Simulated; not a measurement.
# Cost against accuracy in the optics of CsNiI3

Aim: to see which settings the spectrum of CsNiI3 depends on, and what each costs.

Program: an electronic-structure code. Level of theory: DFT, PBE, plane-wave PAW, default files, scalar-relativistic, independent-particle optical response without local fields. Results are calculated unless marked as measured.

Report form: the programs' logs are mostly left out.

In doubt: warnings of the run leave room for a lower electronic state (steps 2, 3), so energies may not be the lowest and differences between runs may mislead.

### Step 1. The structure

The structure is hexagonal, space group P6_3/mmc (No. 194). Conventional cell: a = 7.947 Å, b = 7.947 Å, c = 6.657 Å, α = 90.00°, β = 90.00°, γ = 120.00°. Nearest to Cs lie 12 I at 3.97 to 4.10 Å. I has 2 Ni at 2.75 Å and 4 Cs at 3.97 to 4.10 Å nearest. Nearest to Ni lie 6 I at 2.75 Å. Farther neighbours and most contacts between anions are not listed.

### Step 2. Spectrum

With the density converged, the vertical transitions are summed over the zone.

Input file input.yaml:

```yaml
crystal:
  lattice:
    - [7.9469, 0.0, 0.0]
    - [-3.97345, 6.8822172813, 0.0]
    - [0.0, 0.0, 6.6575]
  atoms:
    - { symbol: Cs, position: [0.6666666667, 0.3333333333, 0.25] }
    - { symbol: Cs, position: [0.3333333333, 0.6666666667, 0.75] }
    - { symbol: I, position: [0.3189499999, 0.159475, 0.75] }
    - { symbol: I, position: [0.159475, 0.840525, 0.25] }
    - { symbol: I, position: [0.840525, 0.6810500001, 0.75] }
    - { symbol: I, position: [0.6810500001, 0.840525, 0.25] }
    - { symbol: I, position: [0.840525, 0.159475, 0.75] }
    - { symbol: I, position: [0.159475, 0.3189499999, 0.25] }
    - { symbol: Ni, position: [0.0, 0.0, 0.5], spin: 1.0 }
    - { symbol: Ni, position: [0.0, 0.0, 0.0], spin: 1.0 }
magnetization:
  spin_polarized: true
kpoints:
  mp_grid: { grid: [4, 4, 4] }
scf:
  occupations: { method: gaussian, width: 0.02 }
hamiltonian:
  xc: pbe
  pseudopotentials: { kind: paw }
output:
  optics:
    e_range: [0, 14]
    de: 0.05
    sigma: 0.15
    nscf_kmesh: { grid: [3, 3, 3] }
    bands: { spectra_wanted_up_to: 14 }
```

Command:

```bash
> dft run input.yaml --threads 4 --pin off --max-ram 8192MiB --backend cpu --events-out ev --progress --plain --runs-dir out
```

It took 29 min on 4 threads of Intel Xeon at 2.50GHz (Skylake/Cascade Lake), shared host; peak memory 2.9 GiB; 41 min of CPU time.

This step gave:

- magnetization: 4 μB
- absolute magnetization: 4.172 μB
- electronic dielectric constant ε∞, mean over x, y and z (by symmetry where fewer were run): 6.387
- absorption onset, first axis (α over 10⁴ cm⁻¹, or the direct gap if that lies higher): 0.9848 eV
- main peak of Im epsilon, first axis: 6.890 eV
- photocurrent from vertical transitions in a film 500 nm thick on a perfect mirror (two passes), AM1.5G, no front reflection, all carriers collected: 49.63 mA/cm²
- least direct gap on the mesh: 0.8913 eV
- bands summed: 188
- spectra valid up to: 19.53 eV
- program's estimate of the k-sum error in Im epsilon: 0.08 %
- electrons in the f-sum: 79.44

Im ε against photon energy; read off at these points:

| photon energy (eV) | E ∥ x or y | E ∥ z |
| --- | --- | --- |
| 0.500 | 0 | 0 |
| 0.750 | 0.00132 | 2.7e-4 |
| 1.000 | 0.710 | 0.135 |
| 1.250 | 4.39 | 1.71 |
| 1.500 | 2.50 | 3.65 |
| 1.750 | 2.17 | 5.16 |
| 1.800 | 2.09 | 5.32 |
| 2.000 | 2.25 | 3.87 |
| 2.250 | 1.52 | 2.25 |
| 2.500 | 1.07 | 1.97 |
| 2.750 | 1.39 | 1.69 |
| 3.000 | 1.53 | 1.84 |
| 3.250 | 2.00 | 2.23 |
| 3.500 | 2.16 | 2.00 |
| 3.750 | 1.72 | 1.82 |
| 4.000 | 1.80 | 1.83 |
| 4.250 | 1.87 | 1.57 |
| 4.500 | 2.24 | 1.62 |
| 4.750 | 2.80 | 2.93 |
| 5.000 | 4.16 | 4.64 |
| 5.250 | 4.92 | 6.06 |
| 5.500 | 4.82 | 6.80 |
| 5.750 | 5.67 | 5.73 |
| 6.000 | 6.88 | 5.96 |
| 6.250 | 6.45 | 8.61 |
| 6.450 | 6.68 | 9.64 |
| 6.500 | 6.76 | 9.49 |
| 6.750 | 7.30 | 6.26 |
| 6.900 | 7.50 | 4.29 |
| 7.000 | 7.33 | 3.76 |
| 7.250 | 6.06 | 3.79 |
| 7.500 | 5.08 | 4.08 |
| 7.750 | 4.62 | 4.28 |
| 8.000 | 4.53 | 4.45 |
| 8.250 | 4.27 | 4.72 |
| 8.500 | 4.43 | 4.67 |
| 8.750 | 4.23 | 4.41 |
| 9.000 | 4.08 | 4.27 |
| 9.250 | 3.95 | 3.92 |
| 9.500 | 3.30 | 3.42 |
| 9.750 | 2.78 | 2.96 |
| 10.000 | 2.65 | 2.72 |
| 10.250 | 2.50 | 2.37 |
| 10.500 | 2.17 | 1.95 |
| 10.750 | 1.93 | 1.76 |
| 11.000 | 1.69 | 1.71 |
| 11.250 | 1.50 | 1.51 |
| 11.500 | 1.33 | 1.34 |
| 11.750 | 1.22 | 1.32 |
| 12.000 | 1.21 | 1.42 |
| 12.250 | 1.47 | 1.68 |
| 12.500 | 1.93 | 2.41 |
| 12.750 | 2.29 | 2.64 |
| 13.000 | 2.10 | 2.06 |
| 13.250 | 2.29 | 2.08 |
| 13.300 | 2.31 | 2.12 |
| 13.500 | 2.13 | 2.13 |
| 13.750 | 2.11 | 2.07 |
| 14.000 | 1.86 | 1.73 |

The most distinct maxima of the Im ε (E ∥ x or y) lie at 1.25, 6.90 and 13.30 eV, the highest at 6.9 eV. 

### Step 3. Functional LDA

The cell stays as it is, so only the potential changes with the functional.

This step: DFT, LDA, plane-wave PAW, default files, scalar-relativistic, independent-particle optical response without local fields.

input.yaml, as its differences from that of step 2:

```diff
@@ -23,3 +23,3 @@
 hamiltonian:
-  xc: pbe
+  xc: lda
   pseudopotentials: { kind: paw }
```

Run time: 18 min. Hardware: 4 threads; peak memory 2.8 GiB.

This step gave:

| Item | Value |
| --- | --- |
| magnetization | 3.995 μB |
| absolute magnetization | 4.101 μB |
| electronic dielectric constant ε∞, mean over x, y and z (by symmetry where fewer were run) | 7.410 |
| absorption onset, first axis (α over 10⁴ cm⁻¹, or the direct gap if that lies higher) | 0.7163 eV |
| main peak of Im epsilon, first axis | 6.734 eV |
| photocurrent from vertical transitions in a film 500 nm thick on a perfect mirror (two passes), AM1.5G, no front reflection, all carriers collected | 59.10 mA/cm² |
| least direct gap on the mesh | 0.7163 eV |
| spectra valid up to | 19.36 eV |
| electrons in the f-sum | 79.04 |

The gap is nearly closed at this step, so fixed occupations are doubtful.

The runs together, line E ∥ x or y. The Im ε, E ∥ x or y by photon energy; read off at these points:

```
photon energy (eV)  base run  functional LDA
             0.250         0               0
             0.500         0          0.0179
             0.750   0.00132            1.66
             1.000     0.710            4.42
             1.250      4.39            2.56
             1.500      2.50            2.76
             1.750      2.17            2.83
             2.000      2.25            2.05
             2.250      1.52            1.32
             2.500      1.07            1.35
             2.750      1.39            1.66
             3.000      1.53            1.94
             3.250      2.00            2.74
             3.500      2.16            2.04
             3.750      1.72            2.09
             4.000      1.80            2.05
             4.250      1.87            2.46
             4.500      2.24            2.95
             4.750      2.80            4.33
             5.000      4.16            4.95
             5.250      4.92            4.78
             5.500      4.82            4.98
             5.750      5.67            6.54
             6.000      6.88            6.55
             6.250      6.45            6.46
             6.500      6.76            7.01
             6.750      7.30            7.56
             6.900      7.50            7.12
             7.000      7.33            6.62
             7.250      6.06            5.57
             7.500      5.08            4.76
             7.750      4.62            4.61
             8.000      4.53            4.20
             8.250      4.27            4.18
             8.500      4.43            4.17
             8.750      4.23            3.97
             9.000      4.08            3.98
             9.250      3.95            3.69
             9.500      3.30            3.07
             9.750      2.78            2.70
            10.000      2.65            2.58
            10.250      2.50            2.32
            10.500      2.17            2.09
            10.750      1.93            1.87
            11.000      1.69            1.68
            11.250      1.50            1.42
            11.500      1.33            1.28
            11.750      1.22            1.27
            12.000      1.21            1.48
            12.250      1.47            1.95
            12.500      1.93            2.35
            12.750      2.29            2.10
            13.000      2.10            2.22
            13.250      2.29            2.15
            13.300      2.31            2.08
            13.500      2.13            2.05
            13.750      2.11            1.96
            14.000      1.86            1.71
```

ε∞ goes from 6.39 to 7.41, the least direct gap goes from 0.891 to 0.716 eV, the onset goes from 0.985 to 0.716 eV and the main peak goes from 6.89 to 6.73 eV, in 63 % of the base run's time.

### Step 4. Functional r2SCAN

r2SCAN is a meta-GGA; through the kinetic-energy density it tends to open gaps somewhat over a GGA.

This step: DFT, r2SCAN, plane-wave PAW, default files, scalar-relativistic, independent-particle optical response without local fields.

input.yaml, as its differences from that of step 3:

```diff
@@ -23,3 +23,3 @@
 hamiltonian:
-  xc: lda
+  xc: r2scan
   pseudopotentials: { kind: paw }
```

Wall time 25 min (4 threads); peak memory 3.8 GiB.

This step gave:

| Property | Result |
| --- | --- |
| magnetization | 4 μB |
| absolute magnetization | 4.269 μB |
| electronic dielectric constant ε∞, mean over x, y and z (by symmetry where fewer were run) | 5.031 |
| absorption onset, first axis (α over 10⁴ cm⁻¹, or the direct gap if that lies higher) | 1.570 eV |
| main peak of Im epsilon, first axis | 7.290 eV |
| photocurrent from vertical transitions in a film 500 nm thick on a perfect mirror (two passes), AM1.5G, no front reflection, all carriers collected | 27.41 mA/cm² |
| least direct gap on the mesh | 1.382 eV |
| spectra valid up to | 20.89 eV |
| electrons in the f-sum | 83.54 |

The runs together, line E ∥ x or y. Im ε, E ∥ x or y against photon energy; read off at these points:

| photon energy (eV) | base run | functional r2SCAN |
| --- | --- | --- |
| 0.500 | 0 | 0 |
| 0.750 | 0.00132 | 0 |
| 1.000 | 0.710 | 0 |
| 1.250 | 4.39 | 7.4e-5 |
| 1.500 | 2.50 | 0.0869 |
| 1.750 | 2.17 | 1.57 |
| 2.000 | 2.25 | 1.96 |
| 2.250 | 1.52 | 2.24 |
| 2.300 | 1.38 | 2.25 |
| 2.500 | 1.07 | 1.99 |
| 2.750 | 1.39 | 1.03 |
| 3.000 | 1.53 | 0.932 |
| 3.250 | 2.00 | 0.836 |
| 3.500 | 2.16 | 1.08 |
| 3.750 | 1.72 | 1.30 |
| 4.000 | 1.80 | 1.47 |
| 4.250 | 1.87 | 1.32 |
| 4.500 | 2.24 | 1.35 |
| 4.750 | 2.80 | 1.60 |
| 5.000 | 4.16 | 1.60 |
| 5.250 | 4.92 | 1.89 |
| 5.500 | 4.82 | 2.70 |
| 5.750 | 5.67 | 4.01 |
| 6.000 | 6.88 | 5.13 |
| 6.250 | 6.45 | 6.06 |
| 6.500 | 6.76 | 6.09 |
| 6.750 | 7.30 | 6.50 |
| 6.900 | 7.50 | 6.63 |
| 7.000 | 7.33 | 6.75 |
| 7.250 | 6.06 | 7.01 |
| 7.300 | 5.86 | 7.01 |
| 7.500 | 5.08 | 6.91 |
| 7.750 | 4.62 | 6.30 |
| 8.000 | 4.53 | 5.03 |
| 8.250 | 4.27 | 4.60 |
| 8.500 | 4.43 | 4.29 |
| 8.750 | 4.23 | 4.05 |
| 9.000 | 4.08 | 4.15 |
| 9.250 | 3.95 | 4.46 |
| 9.500 | 3.30 | 4.28 |
| 9.750 | 2.78 | 4.04 |
| 10.000 | 2.65 | 3.60 |
| 10.250 | 2.50 | 3.00 |
| 10.500 | 2.17 | 2.55 |
| 10.750 | 1.93 | 2.51 |
| 11.000 | 1.69 | 2.24 |
| 11.250 | 1.50 | 1.98 |
| 11.500 | 1.33 | 1.80 |
| 11.750 | 1.22 | 1.56 |
| 12.000 | 1.21 | 1.37 |
| 12.250 | 1.47 | 1.25 |
| 12.500 | 1.93 | 1.18 |
| 12.750 | 2.29 | 1.25 |
| 13.000 | 2.10 | 1.46 |
| 13.250 | 2.29 | 1.93 |
| 13.300 | 2.31 | 2.00 |
| 13.500 | 2.13 | 2.11 |
| 13.750 | 2.11 | 2.00 |
| 14.000 | 1.86 | 2.16 |

ε∞ goes from 6.39 to 5.03, the least direct gap goes from 0.891 to 1.38 eV, the onset goes from 0.985 to 1.57 eV and the main peak goes from 6.89 to 7.29 eV, at about the same cost.

### Step 5. Cost and result

Times are for 4 threads of Intel Xeon at 2.50GHz (Skylake/Cascade Lake), shared host. The runs compared:

| no. | run | electronic dielectric constant ε∞, mean over x, y and z (by symmetry where fewer were run) | absorption onset, first axis (α over 10⁴ cm⁻¹, or the direct gap if that lies higher) (eV) | least direct gap on the mesh (eV) | main peak of Im epsilon, first axis (eV) | time | memory (GiB) |
| --- | --- | --- | --- | --- | --- | --- | --- |
| 1 | spectrum | 6.387 | 0.9848 | 0.8913 | 6.890 | 29 min | 2.9 |
| 2 | functional LDA | 7.410 | 0.7163 | 0.7163 | 6.734 | 18 min | 2.8 |
| 3 | functional r2SCAN | 5.031 | 1.570 | 1.382 | 7.290 | 25 min | 3.8 |

### Step 6. Outcome

| Quantity | Value |
| --- | --- |
| electronic dielectric constant ε∞, mean over x, y and z (by symmetry where fewer were run) (independent particles) | 6.39 |
| absorption onset, first axis (α over 10⁴ cm⁻¹, or the direct gap if that lies higher) | 0.985 eV |
| main peak of Im epsilon, first axis | 6.89 eV |
| photocurrent from vertical transitions in a film 500 nm thick on a perfect mirror (two passes), AM1.5G, no front reflection, all carriers collected | 49.6 mA/cm² |

In words: ε∞ moves most in “functional r2SCAN” (-21 %) and “functional LDA” (+16 %). The absorption coefficient passes 10⁴ cm⁻¹ at 0.98 eV, in the infrared, so it absorbs across the visible. Across the runs of step 5 the electronic dielectric constant ε∞, mean over x, y and z (by symmetry where fewer were run) runs from 5.03 (functional r2SCAN) to 7.41 (functional LDA), while the wall time spans a factor of 1.6. Excitons and phonon-assisted transitions are missing, and so are local fields; PBE gaps are as a rule too small, which pulls the onset down and ε∞ up. In the base run ε includes the program's bounded estimate of what the bands above those summed add. Spin-orbit coupling is left out although heavy atoms are present. The magnetic state comes from one start and need not be the lowest.

[Logs are printed without paths, hosts, clocks, repeated set-up lines and the standing remarks that a program may print on its own settings, such as how far it seeks lower states.]

[Hosts, paths, dates, database ids (printed as entryN), source tags and the programs' standing remarks are cut or masked in the printed files.]
